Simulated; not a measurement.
# Charge state −1 of Ca_Al in AlN (P6_3mc), part 2 of 2

Wanted: the geometry of Ca_Al at charge −1 in AlN (P6_3mc), and the states that it brings. We take a cell of 72 host atoms with 1 Al taken out and 1 Ca put in.

Plane-wave PAW DFT, r2SCAN; relaxation and single points of a defect supercell at fixed charge in a uniform background.

So far: The structure; Geometry, r2SCAN.

## 3. Single point on the relaxed structure

Level of this step: plane-wave PAW DFT, r2SCAN; single point of a charged defect supercell on the structure relaxed with r2SCAN; PAW set soft_1.

The relaxed structure is kept and the sampling changed to a 2×2×2 shifted mesh. This run also reports how far each state near the gap is spread.

The sampling is now a 2×2×2 shifted mesh.

Contents of qm1.point/input.yaml:

```yaml
crystal:
  checkpoint: "../qm1.relax.run"
  host: checkpoint
total_charge: -1
basis:
  ecutwfc: 500
  xc_grid: 2
hamiltonian:
  xc: r2scan
  pseudopotentials: { kind: paw, paw: { folder: soft_1 } }
kpoints:
  mp_grid: { grid: [2, 2, 2], shift: [0.5, 0.5, 0.5] }
scf:
  occupations: { method: fermi_dirac, width: 0.01 }
  max_iter: 80
output:
  forces: true
  eigenvalues: true
  charged_corrections:
    epsilon: [4.49, 4.49, 4.72]
    static_epsilon: [8.15, 8.15, 9.65]
    defect_position: [0.444444, 0.555556, 0.499602]
  eigenstates: { localisation: true }
  populations: true
  band_densities: [{ bands: [v1, v1] }, { bands: [c1, c1] }]
  write_density: true
  write_potential: true
  volumetric_format: npy
checkpoint:
  read: "../qm1.relax.run"
  write: "../qm1.point.run"
  compress: false
  write_wavefunctions: false
  write_every: 100000
```

Command:

```sh
> dft run input.yaml --threads 4 --pin off --max-ram 7536MiB --backend cpu --events-out ev --progress --plain --runs-dir out
```

Numbers of over 12 decimals in the logs are rounded to 6 here.

The program printed:

```text
[...]
crystal.checkpoint: the structure is that of <dir>, a `relax` run, at its step 8: its result, under r2scan at a charge of -1 e; 72 atoms read, 0 with a starting moment; crystal.structure_sha256 for this input is
[...]
Crystal: 72 atoms, lattice volume = 748.907 Å³
Basis set: ecut = 500 eV, 18913 PW (Γ), exchange–correlation on 144×144×150 points (8 copies of the dense FFT grid, shifted against one another)
Bands: 220, of which v1, the nominal top of the filled ones, is band 148 counted from 1 (147 counted from 0)
Symmetry: 1 space group operations
[...]
k-points: 4 of 8 (time reversal used)
[...]
Stability of the state it starts from, as read at its close in the unpolarized treatment: not read negative (Ritz values of 1 − χ₀K, real part plus size of imaginary part, from 0.96 to 1.4, by its mixing steps under no symmetry)
[...]
SCF iter   6: F=-34694.431334 eV  HF=-34694.431334 eV  |F-HF|=8.29e-9  |Δ(HF+E_count)|=   3.46e-7  Δρ=2.58e-6  dr2=3.49e-8  dr2_τ=3.60e-9  ethr=3.38e-11  ⟨swp⟩=10.0  Hψ=5463  notcnv=0
SCF 1 converged in 6 iterations: F = -34694.431334 eV  dr2 = 3.49e-8
[...]
SCF converged after 6 iterations
Free energy (F): -34694.431334 eV
[...]
Internal energy: -34694.431334 eV  (E = F + TS)
E sigma→0 (E₀):  -34694.431334 eV
Fermi energy:    10.107134 eV
[...]
--- Forces (eV/Å), atoms counted from 1 ---
  atom   1  Al     0.02142615    -0.01731358    -0.02704991
  atom   2  Al    -0.00627876     0.01331885    -0.00625119
  [... 6 atoms left out ...]
  atom   9  Al     0.02471758    -0.02977420    -0.03083517
  [... 1 atom left out ...]
  atom  11  N      0.05645693    -0.01544949     0.01438265
  [... 21 atoms left out ...]
  atom  33  Al     0.03026074    -0.01773214    -0.01335254
  atom  34  Ca    -0.08912015     0.05238440    -0.05126976
  atom  35  N      0.09248852    -0.05193575     0.00997735
  atom  36  N     -0.05147478     0.03050336     0.02941072
  [... 3 atoms left out ...]
  atom  40  N     -0.04760892     0.02586856     0.08154465
  atom  41  Al     0.03828634    -0.00860653    -0.02956414
  [... 1 atom left out ...]
  atom  43  N      0.04179941    -0.04138557     0.01256172
  [... 14 atoms left out ...]
  atom  58  Al    -0.03629305     0.00199290    -0.02935675
  [... 14 atoms left out ...]
  max |Σ_I F_I| component: 1.28e-2 eV/Å
[...]
F Makov-Payne    = n/a  (the rows are of the electrons' constant alone; dft place-levels tells what screens the charge)
[...]
--- Band table (eV) ---
[...]
[... further k-points left out ...]
--- Löwdin populations: 72 sites ---
  site symbol       q [e]
     0     Al      1.8713
     1     Al      1.9020
  [... 6 atoms left out ...]
     8     Al      1.9015
  [... 1 atom left out ...]
    10      N      6.2053
  [... 21 atoms left out ...]
    32     Al      1.9014
    33     Ca      8.1722
    34      N      6.2065
    35      N      6.0677
  [... 3 atoms left out ...]
    39      N      6.1849
    40     Al      1.9015
  [... 1 atom left out ...]
    42      N      6.2053
  [... 14 atoms left out ...]
    57     Al      1.9021
  [... 14 atoms left out ...]
  spilling = 0.009205 (of n_electrons = 296.000000)
--- Band densities, each state counted as filled ---
  window                                       electrons  max residual (eV)  cut levels
  bands: [v1, v1]                               2.000000             3.5e-9           0
  bands: [c1, c1]                               2.000000             7.9e-5           0
```

Run time: 58 s. Hardware: 4 threads of Intel Xeon Platinum 8259CL at 2.50GHz (Skylake/Cascade Lake), shared host; peak memory 4.1 GiB.

The column dr2 measures how far the density is from self-consistency, as an energy; F and HF (Harris–Foulkes) agree once it is small.

Under r2SCAN at a 2×2×2 shifted mesh the largest force component on this structure is 0.09 eV/Å.

From eigenstates.tsv, first k-point; energies on the run's zero. The participation number counts the atoms that a state is spread over, of 72; bands count from 0.

```tsv
spin	band	energy (eV)	occupation	participation	largest share on	share
both	142	6.684	2.00	36.2	N35	0.07
both	143	6.756	2.00	36.4	N11	0.08
both	144	6.994	2.00	12.1	N35	0.19
both	145	7.181	2.00	7.5	N40	0.31
both	146	7.471	2.00	9.0	N43	0.20
both	147	7.628	2.00	6.3	N35	0.32
both	148	12.884	0.00	47.7	Ca34	0.08
both	149	12.993	0.00	59.6	Ca34	0.04
both	150	13.136	0.00	64.6	N72	0.03
both	151	13.157	0.00	59.0	Ca34	0.05
both	152	13.226	0.00	59.8	Ca34	0.05
```

Under r2SCAN at the first k-point of a 2×2×2 shifted mesh, the highest filled state is spread over 6 of 72 atoms, and the lowest empty one, 5.26 eV above it, is spread over 48 of 72 atoms.

Löwdin populations of the atoms near the centre, and their excess over far atoms of the same element, which can also hold differences between inequivalent host sites (the log counts sites from 0):

```tsv
atom	distance from the centre (Å)	electrons	excess
Ca34	0.00	8.172	-
N35	2.16	6.207	0.127
N43	2.17	6.205	0.126
N11	2.17	6.205	0.126
N40	2.22	6.185	0.106
N36	3.05	6.068	-0.012
Al41	3.11	1.902	0.032
Al33	3.11	1.901	0.032
```

Smooth density of the highest filled band in the ac plane at fractional y = 0.556, through the centre, with atoms of Al and N and Ca within 0.45 Å of it.

Values in units of 1e-2 Å⁻³, 13 rows by 16 columns, each cell a mean:
```
0.0 0.0 0.0 0.0 0.0 0.0 0.0 0.0 0.0 0.0 0.0 0.0 0.0 0.0 0.0 0.0
0.0 0.0 0.0 0.0 0.0 0.0 0.0 0.0 0.0 0.0 0.0 0.0 0.0 0.0 0.0 0.0
0.0 0.0 0.0 0.0 0.0 0.0 0.0 0.0 0.0 0.0 0.0 0.0 0.0 0.0 0.0 0.0
0.1 0.2 0.1 0.0 0.0 0.0 0.0 0.0 0.0 0.0 0.0 0.0 0.1 0.1 0.0 0.0
0.0 0.1 0.3 0.0 0.0 0.0 0.0 0.0 0.0 0.0 0.0 0.1 0.2 0.0 0.0 0.0
0.0 0.0 0.0 0.2 0.3 0.3 1.3 1.5 1.2 0.2 0.2 0.1 0.0 0.0 0.0 0.0
0.4 0.1 0.1 0.6 2.1 1.8 2.8 3.6 2.7 1.5 1.0 0.2 0.0 0.2 0.3 0.1
0.4 0.1 0.1 0.3 2.1 2.0 0.4 0.1 0.7 1.8 0.8 0.1 0.1 0.2 0.3 0.2
0.1 0.0 0.0 0.0 0.3 0.4 0.1 0.0 0.2 0.4 0.1 0.0 0.0 0.0 0.1 0.0
0.0 0.2 0.5 0.1 0.0 0.1 0.2 0.2 0.2 0.0 0.0 0.2 0.4 0.1 0.0 0.0
0.1 0.6 0.7 0.1 0.0 0.2 1.1 1.1 0.7 0.1 0.0 0.3 0.7 0.4 0.0 0.0
0.1 0.3 0.1 0.0 0.0 0.1 0.1 0.1 0.1 0.0 0.0 0.0 0.2 0.2 0.0 0.0
0.0 0.0 0.0 0.0 0.0 0.0 0.0 0.0 0.0 0.0 0.0 0.0 0.0 0.0 0.0 0.0
```
Columns run along a (9.3 Å), rows up along c (10.0 Å). Atoms in or near the plane, at fractional coordinates: Al at (0.11, 0.50), N at (0.11, 0.19), Al at (0.11, 0.00), N at (0.11, 0.69), Ca at (0.44, 0.50), N at (0.44, 0.19), Al at (0.44, 0.00), N at (0.44, 0.72), Al at (0.78, 0.50), N at (0.78, 0.19), Al at (0.78, 0.00), N at (0.78, 0.69).

Smooth density of the lowest empty band in the ac plane at fractional y = 0.556, through the centre, with atoms of Al and N and Ca within 0.45 Å of it.

Ten steps, logarithmic in the rise over the least value, from '_' (0.02 × 1e-2 Å⁻³) to '@' (2.33 × 1e-2 Å⁻³), each cell a mean:
```
----::::::::..__::----::::------::::::--::::--::::::
::==++++==::____..::------::::::__..--++++==--......
==++++++++==::....::------------====++++**++==------
**++++++======----::......--==++++++++++++++++++****
**++--::--========--------==++****++==----==++**####
++==++**++--====--==**####**++++++==--++**++++**####
--**@@@@##----==----##@@%%**--====--++%%@@%%++==++++
..##@@@@##--==++==--**%%##++::====--++@@@@%%++::====
::==####====++****==--======++****++==**####==--====
====--::==**####**++----==++########**==--====++++++
++++----++####****++==**######%%%%%%##++::--++++++++
++==::::++****++++##%%%%%%############++..::========
::::::::--==----++%%@@@@%%##++++++++==--::::::--::::
..--======--..__--++##**++==......::--++++==--..____
--====++++==--....::--..........::--++++++++--::::::
========++++====--::::....::--====++++++++==========
==--::::--==++++==--..____::==++++++==--::::--==++++
----====----==++==::--====::--++++==--==++==::--====
::**%%%%**::--==----**%%##++::====--++%%%%##==::----
..**%%@@##::::------##@@%%**::----::++%%@@%%==..--::
::==**##++..--==--::++##**==::----::--**##++::--====
==--::::::--======--......::====++==--::::::--==++++
++++::..--==========--..::==++++++++==--..--==++++++
++==::..------::--==--..::============--..::======++
```
Columns run along a (9.3 Å), rows up along c (10.0 Å). Atoms in or near the plane, at fractional coordinates: Al at (0.11, 0.50), N at (0.11, 0.19), Al at (0.11, 0.00), N at (0.11, 0.69), Ca at (0.44, 0.50), N at (0.44, 0.19), Al at (0.44, 0.00), N at (0.44, 0.72), Al at (0.78, 0.50), N at (0.78, 0.19), Al at (0.78, 0.00), N at (0.78, 0.69).

Valence density in the ac plane at fractional y = 0.556, through the centre, with atoms of Al and N and Ca within 0.45 Å of it. It is the smooth field of the valence electrons, not physical close to the nuclei.

Values in e/Å³, 13 rows by 16 columns, each cell a mean:
```
0.3 0.1 0.1 0.4 0.5 0.4 0.2 0.1 0.3 0.5 0.5 0.2 0.1 0.2 0.4 0.5
0.2 0.1 0.1 0.2 0.2 0.2 0.1 0.1 0.2 0.2 0.2 0.1 0.1 0.1 0.2 0.3
0.2 0.4 0.4 0.2 0.1 0.3 0.8 1.1 0.5 0.2 0.1 0.3 0.4 0.3 0.2 0.1
0.7 2.5 2.3 0.6 0.2 0.5 2.2 3.2 1.2 0.3 0.3 1.3 2.7 1.7 0.4 0.2
0.5 2.0 1.8 0.4 0.1 0.2 0.7 1.1 0.4 0.1 0.2 0.9 2.3 1.3 0.3 0.1
0.2 0.3 0.3 0.2 0.1 0.2 1.4 2.1 0.7 0.1 0.1 0.2 0.3 0.2 0.1 0.1
0.3 0.1 0.1 0.3 0.2 0.5 3.6 5.5 1.8 0.2 0.3 0.2 0.1 0.1 0.4 0.4
0.3 0.1 0.2 0.3 0.3 0.2 0.7 1.1 0.4 0.2 0.3 0.2 0.1 0.2 0.4 0.4
0.1 0.1 0.1 0.1 0.2 0.1 0.1 0.1 0.1 0.1 0.2 0.1 0.1 0.1 0.2 0.2
0.4 1.2 1.0 0.3 0.1 0.3 1.0 1.4 0.6 0.2 0.2 0.6 1.3 0.9 0.3 0.2
0.8 3.0 2.6 0.6 0.2 0.4 2.2 3.1 1.2 0.2 0.3 1.3 3.2 2.1 0.4 0.2
0.3 1.0 0.8 0.2 0.1 0.2 0.6 0.9 0.4 0.1 0.1 0.5 1.1 0.7 0.2 0.1
0.2 0.1 0.1 0.2 0.2 0.2 0.1 0.1 0.2 0.2 0.2 0.2 0.1 0.1 0.2 0.2
```
Columns run along a (9.3 Å), rows up along c (10.0 Å). Atoms in or near the plane, at fractional coordinates: Al at (0.11, 0.50), N at (0.11, 0.19), Al at (0.11, 0.00), N at (0.11, 0.69), Ca at (0.44, 0.50), N at (0.44, 0.19), Al at (0.44, 0.00), N at (0.44, 0.72), Al at (0.78, 0.50), N at (0.78, 0.19), Al at (0.78, 0.00), N at (0.78, 0.69).

From the caveats of place-levels on the r2SCAN run of this state at a 2×2×2 shifted mesh, each cut to its opening words:

- charge −1: it parts from the run at its places by a charge that spreads by about 1.6 Å along one vector (1.4 Å or more is wide), by its potential at epsilon [4.49, 4.49, [...]
- charge −1: its displacements don't fall off away from the defect: farther atoms stand 0.014 Å off the host's places

## 4. Summary of results

```
charge                                                                 : −1
total moment                                                           : none, the run has no spin polarisation
energy gained in the first finished relaxation of this state as set up : 6.99 eV, from the randomly displaced start
largest displacement from the ideal sites                              : 0.31 Å
neighbours of Ca34                                                     : N 2.16, N 2.17, N 2.17, N 2.22, N 3.05, Al 3.11, Al 3.11, Al 3.11, Al 3.13, Al 3.13, Al 3.13, Al 3.13, Al 3.13, Al 3.13 Å
move of Ca34 off its site                                              : 0.01 Å
highest filled state at the first k-point                              : spread over 6 of 72 atoms
lowest empty state at the first k-point                                : 5.26 eV above it, spread over 48 of 72 atoms
```

**Reading.** At charge −1 the cell relaxes by 6.99 eV from its start (a figure that depends in part on that start) in its first finished relaxation; after the last one (r2SCAN) atoms stand up to 0.31 Å from the ideal sites; at the first k-point the highest filled state is spread over 6 of 72 atoms and the lowest empty one lies 5.26 eV above it. place-levels (r2SCAN) holds charge −1 at 0 μB, and puts (0/−1) at 0.79 eV above the valence top, with a gap of 4.88 eV. The energy fell by 6.994 eV from the randomly displaced start; against the sites as typed, N40 ends farthest off, by 0.31 Å, once the mean shift is taken out. Against a neutral run at the same places, place-levels reads the difference in charge as wide (1.59 Å where it is widest against the cell, wide from 1.40 Å); the carrier so read can be that of either run. What this leaves open: r2SCAN makes the gap too small and tends to spread out bound carriers.

[Logs are printed without paths, hosts, clocks, repeated set-up lines and the standing remarks that a program may print on its own settings, such as how far it seeks lower states.]

[Hosts, paths, dates, database ids (printed as entryN), source tags and the programs' standing remarks are cut or masked in the printed files.]

[A defect's name tells the site on which it was built; relaxed atoms can leave that site.]

[For some hosts the program warned that the k-mesh of the response run may be too coarse for force constants and the static dielectric constant; such warnings are not shown here.]
